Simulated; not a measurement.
# AlClO (Pmmn):H_i (+1), local modes and isotope shifts

Which modes are local to H_i in AlClO (Pmmn), and how do they shift with mass?

Calculated with an electronic-structure code; plane-wave PAW DFT, PBEsol; finite-displacement force constants among the atoms nearest to a defect, the others at rest.

## Step 1: The structure

The cell holds 145 atoms: 48 Al, 48 Cl, 48 O and 1 H. Cell: a = 12.555 Å, b = 10.914 Å, c = 16.575 Å, α = 90.0°, β = 90.0°, γ = 90.0°. It derives from AlClO (space group Pmmn). Nearest the centre at fractional (0.571, 0.667, 0.283): Cl99 at 1.32 Å, H145 at 2.22 Å, Cl135 at 2.51 Å, Cl88 at 2.92 Å, Al97 at 2.93 Å, Cl100 at 2.95 Å, Cl87 at 3.64 Å, O101 at 3.72 Å. The cell carries charge +1.

The cell's shortest repeat is 10.9 Å.

## Step 2: Vibrational modes, charge +1

Forces under small displacements give the force constants. A mode that lives on the defect needs only the atoms around it, at up to six displacements each.

The 5 atoms nearest to the defect's light atom are displaced in turn, the others stay at rest.

Input file phon.qp1/input.yaml:

```yaml
crystal:
  lattice:
    - [12.55540489, 0.0, 0.0]
    - [0.0, 10.91360118, 0.0]
    - [0.0, 0.0, 16.57495399]
  atoms:
    - { symbol: Al, position: [0.12541860021, 0.00038334747, 0.44973415352] }
    - { symbol: Al, position: [0.00033015259, 0.16867910171, 0.04884567007] }
[... 34 atom lines left out ...]
    - { symbol: Al, position: [0.37526788549, 0.00039552004, 0.44853770337] }
[... 11 atom lines left out ...]
    - { symbol: Al, position: [0.37119496471, 0.3341162753, 0.45350773734] }
[... 2 atom lines left out ...]
    - { symbol: Cl, position: [0.37541958249, 0.5020287986, 0.1503208624] }
    - { symbol: O, position: [0.37485056554, 0.50039049986, 0.47645819205] }
[... 7 atom lines left out ...]
    - { symbol: Al, position: [0.37076692551, 0.66656127247, 0.45393372163] }
[... 1 atom line left out ...]
    - { symbol: Cl, position: [0.25188332791, 0.66789873651, 0.3506073992] }
    - { symbol: Cl, position: [0.37535974098, 0.83535834086, 0.15024839736] }
    - { symbol: O, position: [0.376594679, 0.83277665855, 0.47434530184] }
[... 7 atom lines left out ...]
    - { symbol: Al, position: [0.62647632632, 0.00039657212, 0.44851635637] }
[... 1 atom line left out ...]
    - { symbol: Cl, position: [0.50087202749, 0.00021252742, 0.34726827079] }
[... 9 atom lines left out ...]
    - { symbol: Al, position: [0.63056940261, 0.33409780955, 0.45350165957] }
    - { symbol: Al, position: [0.50032286448, 0.50203512216, 0.04841584898] }
    - { symbol: Cl, position: [0.50089248287, 0.35554374989, 0.34234737343] }
    - { symbol: Cl, position: [0.62523898088, 0.50204073347, 0.15032467654] }
    - { symbol: O, position: [0.62689524472, 0.50040552473, 0.47643161892] }
[... 2 atom lines left out ...]
    - { symbol: Al, position: [0.50087596595, 0.50025861228, 0.54961180818] }
[... 4 atom lines left out ...]
    - { symbol: Al, position: [0.63097392759, 0.66656892417, 0.45385200932] }
    - { symbol: Al, position: [0.50032319402, 0.83543145022, 0.04877283023] }
    - { symbol: Cl, position: [0.50093381288, 0.64393746319, 0.34098536855] }
    - { symbol: Cl, position: [0.62529420843, 0.83536662071, 0.15026643786] }
    - { symbol: O, position: [0.62513922373, 0.83275916035, 0.47433613596] }
    - { symbol: O, position: [0.50032016881, 0.66868421105, 0.02284658284] }
[... 1 atom line left out ...]
    - { symbol: Al, position: [0.5008704424, 0.83461420052, 0.54775297069] }
[... 3 atom lines left out ...]
    - { symbol: O, position: [0.5008474188, 0.66652167186, 0.51935385189] }
[... 2 atom lines left out ...]
    - { symbol: Cl, position: [0.75150033459, 0.00043519274, 0.34851740344] }
[... 10 atom lines left out ...]
    - { symbol: Al, position: [0.75076359459, 0.50203601589, 0.04856488451] }
    - { symbol: Cl, position: [0.7500573277, 0.33306845019, 0.35043707132] }
    - { symbol: Cl, position: [0.87526976598, 0.50205852076, 0.15009033336] }
[... 8 atom lines left out ...]
    - { symbol: Al, position: [0.87720326127, 0.66714853923, 0.45137465991] }
    - { symbol: Al, position: [0.75049873414, 0.83540876668, 0.04882770424] }
    - { symbol: Cl, position: [0.74989986213, 0.66792372494, 0.35055641266] }
    - { symbol: Cl, position: [0.87532270863, 0.83532274835, 0.15014922105] }
[... 1 atom line left out ...]
    - { symbol: O, position: [0.75035500287, 0.66867855896, 0.02274452967] }
[... 5 atom lines left out ...]
    - { symbol: O, position: [0.75147165289, 0.66727308001, 0.52520946907] }
    - { symbol: H, position: [0.50094887351, 0.50233392345, 0.34107489293] }
  host:
    repeats: [4, 3, 2]
    atoms:
      - { symbol: Al, position: [0.5, 0.0, 0.90070797] }
      - { symbol: Al, position: [0.0, 0.5, 0.09929203] }
      - { symbol: Cl, position: [0.0, 0.0, 0.69836152] }
      - { symbol: Cl, position: [0.5, 0.5, 0.30163848] }
      - { symbol: O, position: [0.5, 0.5, 0.95323127] }
      - { symbol: O, position: [0.0, 0.0, 0.04676873] }
total_charge: 1
basis:
  ecutwfc: 420
  xc_grid: 2
hamiltonian:
  xc: pbesol
kpoints:
  mp_grid: { grid: [1, 1, 1] }
scf:
  occupations: { method: fermi_dirac, width: 0.01 }
  max_iter: 80
output: {}
checkpoint:
  read: "../qp1.relax_smeared.run"
  write: "../phon.qp1.run"
  compress: false
  write_wavefunctions: false
  write_every: 100000
phonons:
  supercell: [1, 1, 1]
  displaced_sites: [52, 86, 88, 98, 144]
```

Run with:

```
$ dft run input.yaml --threads 4 --pin off --max-ram 7536MiB --backend cpu --events-out ev --progress --plain --runs-dir out
```

Numbers of over 12 decimals in the logs are rounded to 6 here.

The program printed:

```text
[... repeated set-up lines and file paths are left out, and long positions are rounded to six places ...]
Engine: dft, x86_64-unknown-linux-gnu
Pseudopotentials: kind: paw
Pseudopotential: Al, paw, valence charge 3, recommended cutoff 420 eV (normal), Al.paw
Pseudopotential: Cl, paw, valence charge 7, recommended cutoff 420 eV (normal), Cl.paw
Pseudopotential: O, paw, valence charge 6, recommended cutoff 420 eV (normal), O.paw
Pseudopotential: H, paw, valence charge 1, recommended cutoff 420 eV (normal), H.paw
Functional definition: PBEsol
  exchange = pbesol_x
  correlation = pbesol_c
Crystal: 145 atoms, lattice volume = 2271.178 Å³
Basis set: ecut = 420 eV, 44383 PW (Γ), exchange–correlation on 180×150×240 points (8 copies of the dense FFT grid, shifted against one another)
Bands: 529, of which v1, the nominal top of the filled ones, is band 384 counted from 1 (383 counted from 0)
Symmetry: 1 space group operations
k-points: 1
Non-local potential: Al, projectors of the file, l = 0: 2, l = 1: 2, l = 2: 1
Non-local potential: Cl, projectors of the file, l = 0: 2, l = 1: 2, l = 2: 2
Non-local potential: O, projectors of the file, l = 0: 2, l = 1: 2, l = 2: 1
Non-local potential: H, projectors of the file, l = 0: 2, l = 1: 1
PAW form: soft (Blöchl's): semilocal exchange-correlation on the pseudo side does not see the compensation charge
PAW frozen core: Al, regenerated for the run's functional, and the local potential with it (the file was generated under x = pbe(κ = 0.804, μ = 0.219515), c = pbe(β = 0.066725))
PAW frozen core: Cl, regenerated for the run's functional, and the local potential with it (the file was generated under x = pbe(κ = 0.804, μ = 0.219515), c = pbe(β = 0.066725))
PAW frozen core: O, regenerated for the run's functional, and the local potential with it (the file was generated under x = pbe(κ = 0.804, μ = 0.219515), c = pbe(β = 0.066725))
PAW one-centre angular grid: Al, 110 points (default); XC on 64 Gauss nodes
PAW one-centre angular grid: Cl, 110 points (default); XC on 64 Gauss nodes
PAW one-centre angular grid: O, 110 points (default); XC on 64 Gauss nodes
PAW one-centre angular grid: H, 110 points (default); XC on 64 Gauss nodes
Initial density: read from a saved state, or passed on in memory by an earlier SCF of this step, an earlier step, the calling program or the single point that the run made first
Stability of the state it starts from, as read at its close in the unpolarized treatment: not read negative (Ritz values of 1 − χ₀K, real part plus size of imaginary part, from 1.0 to 1.2, by its mixing steps under no symmetry)
Initial wavefunctions: those read from a saved state, or passed on in memory by an earlier step or the calling program
Functional: x = pbesol(κ = 0.804, μ = 0.123457), c = pbesol(β = 0.046)
iter 1 solved again at ethr=4.68e-12 eV; its pass at ethr=3.10e-3 eV (dr2=3.60e-8 eV) is discarded
SCF iter   1: F=—  HF=-103260.107516 eV  |F-HF|=—  |Δ(HF+E_count)|=         —  Δρ=1.42e-6  dr2=3.58e-8  ethr=4.68e-12  ⟨swp⟩=3.0  Hψ=1474  notcnv=0
preconditioner: auto → Resta (q_TF=auto, 2.277 Å⁻¹)  ε∞=3.2  [insulator: Δε(μ)=5.183 eV  Ē_g=14.465 eV  σ=0.010 eV  W_gap=1.00  n_scr=442 (ndim 8)  ℏωp=21.6 eV  f_vac=0.105  D(μ)=0.00/eV (n_scr^D=0)  ε∞_Penn≈3.2]
SCF iter   2: F=—  HF=-103260.107516 eV  |F-HF|=—  |Δ(HF+E_count)|=   2.11e-9  Δρ=4.34e-7  dr2=4.35e-9  ethr=4.67e-12  ⟨swp⟩=2.0  Hψ=873  notcnv=0
SCF iter   3: F=—  HF=-103260.107516 eV  |F-HF|=—  |Δ(HF+E_count)|=   1.85e-9  Δρ=2.24e-7  dr2=1.54e-9  ethr=1.00e-12  ⟨swp⟩=2.0  Hψ=729  notcnv=0
SCF iter   4: F=—  HF=-103260.107516 eV  |F-HF|=—  |Δ(HF+E_count)|=   2.72e-9  Δρ=1.24e-7  dr2=3.03e-10  ethr=1.00e-12  ⟨swp⟩=2.0  Hψ=731  notcnv=0
SCF iter   5: F=-103260.107516 eV  HF=-103260.107516 eV  |F-HF|=2.91e-11  |Δ(HF+E_count)|=  4.37e-11  Δρ=2.13e-8  dr2=1.13e-11  ethr=1.00e-12  ⟨swp⟩=4.0  Hψ=1656  notcnv=0
[...]
SCF 8 converged in 9 iterations: F = -103260.107496 eV  dr2 = 2.19e-12
[...]
SCF 9 converged in 10 iterations: F = -103260.107501 eV  dr2 = 4.71e-13
[...]
SCF 10 converged in 9 iterations: F = -103260.107498 eV  dr2 = 2.27e-12
[...]
SCF 11 converged in 10 iterations: F = -103260.107486 eV  dr2 = 4.50e-13
[...]
SCF 12 converged in 9 iterations: F = -103260.107495 eV  dr2 = 3.00e-12
[...]
SCF 13 converged in 10 iterations: F = -103260.107500 eV  dr2 = 4.05e-13
[...]
SCF 14 converged in 9 iterations: F = -103260.107492 eV  dr2 = 2.29e-12
[...]
SCF 27 converged in 10 iterations: F = -103260.107494 eV  dr2 = 6.74e-13
[...]
eigensolver tolerance schedule calibrated: the retry pair's looser diagonalisation under-reported the residual by θ = 0.66 (0.11/decade); [...]
[...]
SCF 28 converged in 9 iterations: F = -103260.107428 eV  dr2 = 2.45e-12
[...]
SCF 29 converged in 10 iterations: F = -103260.107432 eV  dr2 = 1.98e-13
[...]
SCF 30 converged in 9 iterations: F = -103260.107485 eV  dr2 = 2.28e-12
[...]
SCF 31 converged in 10 iterations: F = -103260.107480 eV  dr2 = 5.39e-13
SCF converged after 5 iterations
Free energy (F): -103260.107516 eV
Harris-Foulkes:  -103260.107516 eV  (|F-HF|=2.91e-11)
Internal energy: -103260.107516 eV  (E = F + TS)
E sigma→0 (E₀):  -103260.107516 eV
Fermi energy:    5.949883 eV
--- Per-component energies (eV) ---
  E_band       = -2083.163621
  E_kinetic    = 17563.634433
  E_local      = -47689.213349  (includes V_loc(G=0)·N_el)
  E_nonlocal   = 4140.685975
  E_hartree    = 18763.957277
  E_xc         = -10572.985362
  E_vxc        = -11846.660834  (∫ρ·V_xc dr)
  E_paw        = -59964.325551  (= ΣΔE_a)
  E_vpaw       = -1779.647545  (= ΣTr[D̂ρ^β])
  E_aug_tail   = 0.123105  (compensation charges beyond the density's cutoff)
  E_ewald      = -25508.361280
  E_core_change = 6.377234  (= ΣΔE_core)
  E_smearing   = -0.000000  (= −TS)
  E_closure    = -0.000000  (closes the sum)
  E_deformation_potential = 12.022658  (in the stress; not in F)
  Σ components = -103260.107516   (vs F -103260.107516, Δ=0.00e0)
--- Forces (eV/Å), atoms counted from 1 ---
  atom   1  Al    -0.00011756     0.00240488    -0.00135734
  atom   2  Al    -0.00048581     0.00109843    -0.00150396
  [... 49 atoms left out ...]
  atom  52  Cl     0.00077331    -0.00051374     0.00140899
  [... 34 atoms left out ...]
  atom  87  Cl    -0.00102538     0.00244069    -0.00102401
  atom  88  Cl    -0.00101295    -0.00071810     0.00159716
  atom  89  O     -0.00493019    -0.00092105     0.00093276
  [... 7 atoms left out ...]
  atom  97  Al     0.00194001     0.00209423     0.00195337
  [... 1 atom left out ...]
  atom  99  Cl    -0.00257891     0.00030866     0.00178342
  atom 100  Cl     0.00043825    -0.00011535     0.00017602
  atom 101  O      0.00112813     0.00146765     0.00115048
  [... 33 atoms left out ...]
  atom 135  Cl     0.00150077    -0.00162073    -0.00052479
  [... 9 atoms left out ...]
  atom 145  H     -0.00094422    -0.00338915    -0.00003837
  max |Σ_I F_I| component: 2.03e-4 eV/Å
--- Band table (eV) ---
  k-point 0: bands = ["-16.1868", "-15.7410", "-15.7382", "-15.6131", [... 521 left out ...] "13.5066", "13.5133", "13.5562", "13.5587"]
--- Phonons: 30 displaced members + reference (amplitude 0.0025 Å, Σ member SCF iterations 285) ---
  symmetry images taken by strict's conditions (phonons.symmetry_images: auto; settled by no image being taken that strict refuses)
  force constants formed among 5 of 145 sites (O 52, Cl 86, O 88, Cl 98, H 144); the other 140 at rest. The modes move the named sites alone.
  the frequencies, the zero-point energy and the sums are of the block with the acoustic sum rule laid on its rows. Row sums over every site: 1.9e-4 eV/Å² at the most
  transpose residual: 3.1e-5 eV/Å²
  largest component of a force at the reference: 4.9e-3 eV/Å on a named site, 8.4e-3 eV/Å on a site at rest
  frequencies among the named sites at Γ of the cell (cm⁻¹): 98.92 157.19 189.59 200.21 200.66 321.06 403.18 430.19 431.03 454.34 677.99 684.24 813.90 841.87 998.94
  unstable modes among the named sites: 0
  frequencies as built, with no sum rule (cm⁻¹): 98.92 157.19 189.59 200.21 200.65 321.06 403.18 430.19 431.02 454.34 677.99 684.24 813.90 841.89 998.94
  zero-point energy: 0.427950 eV/cell   skipped modes (ω ≤ 0): 0
  not written: the harmonic force-constant file, the file of eigenvectors (these modes' are written with the force constants), the density of states and the dispersion, which are of every site
```

Wall time 9.9 min (4 threads of AMD EPYC 9R14 (Zen 4), shared host); peak memory 3.6 GiB.

In the SCF lines HF is the Harris–Foulkes energy and dr2 the Hartree energy of the density residual, in eV; the loop may stop once dr2 is under the threshold and the program's other checks hold. Hψ counts applications of the Hamiltonian.

Frequencies (cm⁻¹): 99, 157, 190, 200, 201, 321, 403, 430, 431, 454, 678, 684, 814, 842, 999.

The highest modes, neighbours within 0.3 cm⁻¹ together, with the atoms that hold the largest share of the mass-weighted motion:

| mode (cm⁻¹) | modes | mostly on | share |
| --- | --- | --- | --- |
| 999 | 1 | H145 | 0.95 |
| 842 | 1 | H145 | 0.98 |
| 814 | 1 | H145 | 0.98 |
| 684 | 1 | 2 O atoms | 0.97 |
| 678 | 1 | 2 O atoms | 1.00 |
| 454 | 1 | 2 O atoms | 1.00 |
| 431 | 1 | 2 O atoms | 1.00 |
| 430 | 1 | 2 O atoms | 0.98 |
| 403 | 1 | 2 O atoms | 0.99 |
| 321 | 1 | 2 Cl atoms | 0.98 |
| 201 | 1 | 2 Cl atoms | 0.98 |
| 200 | 1 | 2 Cl atoms | 1.00 |

Displacements in the mode at 999 cm⁻¹, the longest set to 1:

| atom | x | y | z |
| --- | --- | --- | --- |
| H145 | 0.00 | -1.00 | -0.01 |
| O89 | 0.00 | 0.03 | 0.00 |
| O53 | 0.00 | 0.03 | 0.00 |
| Cl99 | 0.00 | 0.02 | -0.01 |

The same force constants with one atom's mass changed (harmonic; one of equivalent atoms and modes; a selection: the three modes with most weight on each atom were tried, and rows pass where the shift fits the atom's share). 0.113 u is the muon, whose zero-point motion makes the harmonic value poor.

| atom | mass (u) | new mass (u) | mode (cm⁻¹) | with the new mass (cm⁻¹) | old over new |
| --- | --- | --- | --- | --- | --- |
| Cl99 | 35.450 | 36.966 | 321 | 318 | 1.010 |
| Cl87 | 35.450 | 36.966 | 201 | 198 | 1.013 |
| Cl99 | 35.450 | 36.966 | 190 | 186 | 1.017 |
| Cl99 | 35.450 | 36.966 | 157 | 155 | 1.014 |
| Cl87 | 35.450 | 36.966 | 99 | 98 | 1.010 |
| H145 | 1.008 | 0.113 | 842 | 2493 | 0.338 |
| H145 | 1.008 | 0.113 | 814 | 2410 | 0.338 |
| H145 | 1.008 | 2.014 | 999 | 744 | 1.342 |
| H145 | 1.008 | 2.014 | 842 | 601 | 1.401 |
| H145 | 1.008 | 2.014 | 814 | 581 | 1.401 |
| H145 | 1.008 | 3.016 | 842 | 497 | 1.693 |
| H145 | 1.008 | 3.016 | 814 | 480 | 1.695 |

## Step 3: What came out

| Property | Result |
| --- | --- |
| atoms displaced | 5 |
| highest modes | 999, 842, 814, 684 cm⁻¹ |
| highest mode lies on | H145, share 0.95 |

In words: The highest mode among the displaced atoms lies at 999 cm⁻¹, with a share of 0.95 on H145. More than 3 % above the host's highest zone-centre mode (784 cm⁻¹, from a linear-response run of the host's unit cell, which may be at another functional or a lower cutoff, so it is good to some per cent) lie 999 cm⁻¹ (H145), 842 cm⁻¹ (H145), 814 cm⁻¹ (H145). A mode above the host's spectrum can't spread into the crystal, and holding atoms can only lower the highest mode, so that one is local unless the host has higher modes off the zone centre. In the relaxed cell the nearest neighbours of H145 are Cl99 at 1.55 Å, Cl87 at 1.60 Å and O89 at 2.74 Å. Deuterium moves the 999 cm⁻¹ mode to 744 cm⁻¹, a ratio of 1.342 against √2 = 1.414 for a hydrogen on a fixed wall. The deuterium mode falls into the host's spectrum, where it can mix. Limits: harmonic modes at zero temperature, the far atoms held, one cell of 145 atoms sampled at the zone centre, and PBEsol's own bond lengths, which move frequencies by a few per cent.

[Logs are printed without paths, hosts, clocks, repeated set-up lines and the standing remarks that a program may print on its own settings, such as how far it seeks lower states.]

[Hosts, paths, dates, database ids (printed as entryN), source tags and the programs' standing remarks are cut or masked in the printed files.]

[For some hosts the program warned that the k-mesh of the response run may be too coarse for force constants and the static dielectric constant; such warnings are not shown here.]
